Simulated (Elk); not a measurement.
**Cost against accuracy in the optics of HfB**

Aim: to see which settings the spectrum of HfB depends on, and what each costs.

Main program and level: Elk 11.2.3 (patched build); DFT, PBE, all-electron APW+lo, Dirac cores, scalar-relativistic bands, independent-particle optical response without local fields.

### 1. Starting point

Symmetry: Fm-3m, No. 225, cubic system. The conventional cell has a = 4.620 Å, b = 4.620 Å, c = 4.620 Å, α = 90.00°, β = 90.00°, γ = 90.00°. Nearest to Hf lie 6 B at 2.31 Å. Nearest to B lie 6 Hf at 2.31 Å. Farther neighbours are not listed.

### 2. Ground state

The self-consistent density comes first; it also tells whether there is a gap, which decides the occupations and the need for a Drude term.

This step: DFT, PBE, all-electron APW+lo, Dirac cores, scalar-relativistic bands, ground state (Elk 11.2.3 (patched build)).

elk.in reads:

```
tasks
  0
  120

xctype
  20

nempty
  10

lorbcnd
  .true.

rgkmax
  7.0

swidth
  0.0018375

maxscl
  100

epsengy
  1e-05

sppath
  './'

avec
  0.000000000000 4.365267347886 4.365267347886
  4.365267347886 0.000000000000 4.365267347886
  4.365267347886 4.365267347886 0.000000000000

atoms
  2
  'Hf.in'
  1
  0.500000000000 0.500000000000 0.500000000000   0.000 0.000 0.000
  'B.in'
  1
  0.000000000000 0.000000000000 0.000000000000   0.000 0.000 0.000

ngridk
  9 9 9
```

Command:

```
> OMP_NUM_THREADS=2 elk
```

Numbers of over 12 decimals in the logs are rounded to 6 here.

What it wrote:

```text
┌─────────────────────────┐
│ Elk code version 11.2.3 │
└─────────────────────────┘

All units are atomic (Hartree, Bohr, etc.)

┌─────────────────────────────────────────────────┐
│ Ground-state run starting from atomic densities │
└─────────────────────────────────────────────────┘

Lattice vectors :
   0.000000000       4.365267348       4.365267348
   4.365267348       0.000000000       4.365267348
   4.365267348       4.365267348       0.000000000

Reciprocal lattice vectors :
 -0.7196793239      0.7196793239      0.7196793239
[...]
interstitial                :    2.759689794
 muffin-tins (core leakage)
  species : 1 (Hf)
   atom 1                    :    70.44415364     (  0.9750965688E-06)
  species : 2 (B)
   atom 1                    :    3.796156565     (  0.1517848871E-03)
 total in muffin-tins        :    74.24031021
 total calculated charge     :    77.00044252
 total charge                :    77.00000000
 error                       :   0.4425248128E-03

┌──────────────────────────────┐
│ Self-consistent loop stopped │
└──────────────────────────────┘

Warning : core states of species 2 leak from the muffin-tin :   0.1517848871E-03

Wrote STATE.OUT
[key lines of the parts left out:]
total energy                :     -15122.703214944
```

Run time: 13 s. Hardware: 2 threads of Intel Xeon Platinum 8488C (Sapphire Rapids), shared host; peak memory 0.07 GiB; 22 s of CPU time.

Read-outs, printed or worked out from the files:

* total energy: -15123 Ha
* Fermi energy: 10.19 eV
* DOS at the Fermi level: 0.7225 states/eV/cell

There are states at the Fermi level within the smearing, so the occupations stay smeared and the carriers get a Drude term.

### 3. Independent particles

The spectrum is a sum over vertical transitions between filled and empty bands at the fixed density, so many empty bands are needed.

This step: DFT, PBE, all-electron APW+lo, Dirac cores, scalar-relativistic bands, independent-particle optical response without local fields (Elk 11.2.3 (patched build)).

elk.in, as its differences from that of step 2:

```diff
@@ -1,4 +1,9 @@
 tasks
-  0
-  120
+  121
+
+optcomp
+  1 1
+
+intraband
+  .true.
 
@@ -17,9 +22,7 @@
 swidth
-  0.0018375
+  0.0110248
 
-maxscl
-  100
-
-epsengy
-  1e-05
+wplot
+  400 100 0
+  0.0 0.91873
```

Command:

```
> OMP_NUM_THREADS=2 elk
```

What it wrote:

```text
┌─────────────────────────────────┐
│ Elk code version 11.2.3 started │
└─────────────────────────────────┘

Info(readinput): the functional depends on the density's gradient
 muffin-tin radial points multiplied by    2.00000
 (not where nrmtscf is given)

┌────────────────────┐
│ Current task : 121 │
└────────────────────┘
Info(checkmt): changed muffin-tin radius of species 1 (Hf) from   2.8000 to   2.6267
Info(checkmt): changed muffin-tin radius of species 2 (B) from   1.8000 to   1.6886

Info(findsymcrys): atomic basis shift (lattice) :
  0.5000000000      0.5000000000      0.5000000000
See GEOMETRY.OUT for new atomic positions

Info(dielectric):
 dielectric tensor written to EPSILON_ij.OUT
 optical conductivity written to SIGMA_ij.OUT
 plasma frequency written to PLASMA_ij.OUT
 for components
  i = 1, j = 1

┌──────────────────┐
│ Elk code stopped │
└──────────────────┘
```

Run time: 2.4 s. Hardware: 2 threads; peak memory 0.03 GiB.

Numbers from this step:

* Drude plasma energy, first axis: 7.127 eV

The Im ε, E ∥ x has structure finer than the step of the table below, so its rows give means over 1 eV, whole bins alone (the curve runs from 0.312 to 24.9 eV). Peaks (eV: height): 4.0: 10.2, 5.3: 8.29.

Sum at mesh points, not converged in k. Im ε, E ∥ x against photon energy; means over each step:

```tsv
photon energy (eV)	Im ε, E ∥ x
1	32.7
2	10.7
3	8.24
4	9.07
5	7.38
6	7.68
7	6.17
8	5.73
9	5.60
10	4.12
11	3.46
12	3.85
13	2.95
14	1.68
15	1.43
16	1.07
17	1.36
18	0.971
19	0.809
20	0.642
21	0.596
22	0.634
23	0.510
24	0.370
```

### 4. Ground state for the next step

The same ground state, with the settings of the next step.

This step: DFT, PBE, all-electron APW+lo, Dirac cores, scalar-relativistic bands, ground state (Elk 11.2.3 (patched build)).

elk.in, as its differences from that of step 3:

```diff
@@ -1,9 +1,4 @@
 tasks
-  121
-
-optcomp
-  1 1
-
-intraband
-  .true.
+  1
+  120
 
@@ -13,3 +8,3 @@
 nempty
-  10
+  24
 
@@ -22,7 +17,9 @@
 swidth
-  0.0110248
+  0.0018375
 
-wplot
-  400 100 0
-  0.0 0.91873
+maxscl
+  100
+
+epsengy
+  1e-05
```

Command:

```
> OMP_NUM_THREADS=2 elk
```

What it wrote:

```text
14844
 Coulomb                     :     -31722.868643134
 Coulomb potential           :     -25739.327941775
 nuclear-nuclear             :     -1412.6943646659
 electron-nuclear            :     -34908.855730522
 Hartree                     :      4598.6814520534
 Madelung                    :     -18853.204672247
 xc potential                :     -410.80458757591
 exchange                    :     -309.57329214842
 correlation                 :     -4.529789
 electron entropic           :    -0.22491447331919E-03
[...]
interstitial                :    2.759689793
 muffin-tins (core leakage)
  species : 1 (Hf)
   atom 1                    :    70.44415364     (  0.9750954533E-06)
  species : 2 (B)
   atom 1                    :    3.796156564     (  0.1517848858E-03)
 total in muffin-tins        :    74.24031021
 total calculated charge     :    77.00044252
 total charge                :    77.00000000
 error                       :   0.4425248195E-03

┌──────────────────────────────┐
│ Self-consistent loop stopped │
└──────────────────────────────┘

Warning : core states of species 2 leak from the muffin-tin :   0.1517848858E-03

Wrote STATE.OUT
[key lines of the parts left out:]
total energy                :     -15122.703215191
```

Wall time 5.1 s (2 threads); peak memory 0.07 GiB.

### 5. More empty states

How many empty bands does the window need?

This step: DFT, PBE, all-electron APW+lo, Dirac cores, scalar-relativistic bands, independent-particle optical response without local fields (Elk 11.2.3 (patched build)).

elk.in, as its differences from that of step 4:

```diff
@@ -1,4 +1,9 @@
 tasks
-  1
-  120
+  121
+
+optcomp
+  1 1
+
+intraband
+  .true.
 
@@ -17,9 +22,7 @@
 swidth
-  0.0018375
+  0.0110248
 
-maxscl
-  100
-
-epsengy
-  1e-05
+wplot
+  400 100 0
+  0.0 1.46997
```

Command:

```
> OMP_NUM_THREADS=2 elk
```

What it wrote:

```text
┌─────────────────────────────────┐
│ Elk code version 11.2.3 started │
└─────────────────────────────────┘

Info(readinput): the functional depends on the density's gradient
 muffin-tin radial points multiplied by    2.00000
 (not where nrmtscf is given)

┌────────────────────┐
│ Current task : 121 │
└────────────────────┘
Info(checkmt): changed muffin-tin radius of species 1 (Hf) from   2.8000 to   2.6267
Info(checkmt): changed muffin-tin radius of species 2 (B) from   1.8000 to   1.6886

Info(findsymcrys): atomic basis shift (lattice) :
  0.5000000000      0.5000000000      0.5000000000
See GEOMETRY.OUT for new atomic positions

Info(dielectric):
 dielectric tensor written to EPSILON_ij.OUT
 optical conductivity written to SIGMA_ij.OUT
 plasma frequency written to PLASMA_ij.OUT
 for components
  i = 1, j = 1

┌──────────────────┐
│ Elk code stopped │
└──────────────────┘
```

Wall time 5.5 s (2 threads); peak memory 0.03 GiB; 11 s of CPU time.

The runs together. Table of Im ε by photon energy; read off at these points:

```tsv
photon energy (eV)	base run	more empty states
0.50	97.0	97.0
1.00	24.2	24.2
1.50	13.7	13.7
2.00	10.8	10.8
2.50	8.76	8.76
3.00	8.10	8.10
3.50	8.67	8.67
4.00	10.2	10.2
4.50	6.83	6.83
5.00	7.50	7.50
5.31	8.29	8.27
5.50	7.92	7.92
6.00	7.49	7.49
6.50	7.34	7.34
7.00	6.26	6.26
7.50	5.56	5.56
8.00	5.65	5.65
8.50	6.12	6.12
8.81	6.41	6.40
9.00	6.00	6.00
9.50	4.24	4.24
10.00	4.35	4.35
10.50	3.42	3.42
11.00	3.59	3.59
11.50	3.42	3.42
12.00	4.27	4.27
12.06	4.32	4.29
12.50	3.46	3.46
13.00	3.08	3.08
13.50	2.14	2.14
14.00	1.56	1.56
14.50	1.65	1.65
15.00	1.44	1.44
15.50	1.04	1.04
16.00	1.05	1.05
16.50	1.25	1.25
17.00	1.48	1.48
17.50	1.17	1.17
18.00	0.971	0.971
18.50	0.774	0.774
19.00	0.839	0.839
19.50	0.737	0.737
20.00	0.636	0.636
20.50	0.566	0.566
21.00	0.566	0.566
21.50	0.686	0.686
22.00	0.633	0.633
22.50	0.576	0.576
23.00	0.527	0.527
23.50	0.403	0.403
24.00	0.391	0.392
24.50	0.304	0.304
```

The Drude plasma energy along the first axis stays at 7.13 eV, in 68 % of the base run's time with the bands' step included (this step alone took 5.5 s, against 2.4 s). Some of the saving comes from restarting its ground state from the converged density.

### 6. Summary of results

```json
{"Drude plasma energy, first axis": "7.13 eV"}
```

The Drude plasma energy along the first axis changes by under 1 % in “more empty states”. Along x the bare Drude plasma energy is 7.1 eV; Re ε first rises through zero at 2.59 eV, far lower, because interband transitions screen the carriers. Im ε is 8.4 there, so the loss peak at that energy is weak. The carriers' damping of 0.3 eV is typed, not computed; at 0.8 eV the carriers give 69 % of Im ε along the first axis; the rest comes from the sum over bands, which at low energy also holds close bands and the noise of the mesh. Spin-orbit coupling is left out although heavy atoms are present. In the base run the sum runs over mesh points 0.26 Å⁻¹ apart with no interpolation, so peaks are partly noise of the mesh, and the Drude plasma energy, a sum over the Fermi surface, isn't converged. Besides steps told in other documents, this task had 4 runs with a known fault of program or setting; those not told in a step above aren't shown.

[Machine, clock and banner lines and Python warnings are left out of the logs.]

[Logs are printed without paths, hosts, clocks, repeated set-up lines and the standing remarks that a program may print on its own settings, such as how far it seeks lower states.]

[Hosts, paths, dates, database ids (printed as entryN), source tags and the programs' standing remarks are cut or masked in the printed files.]
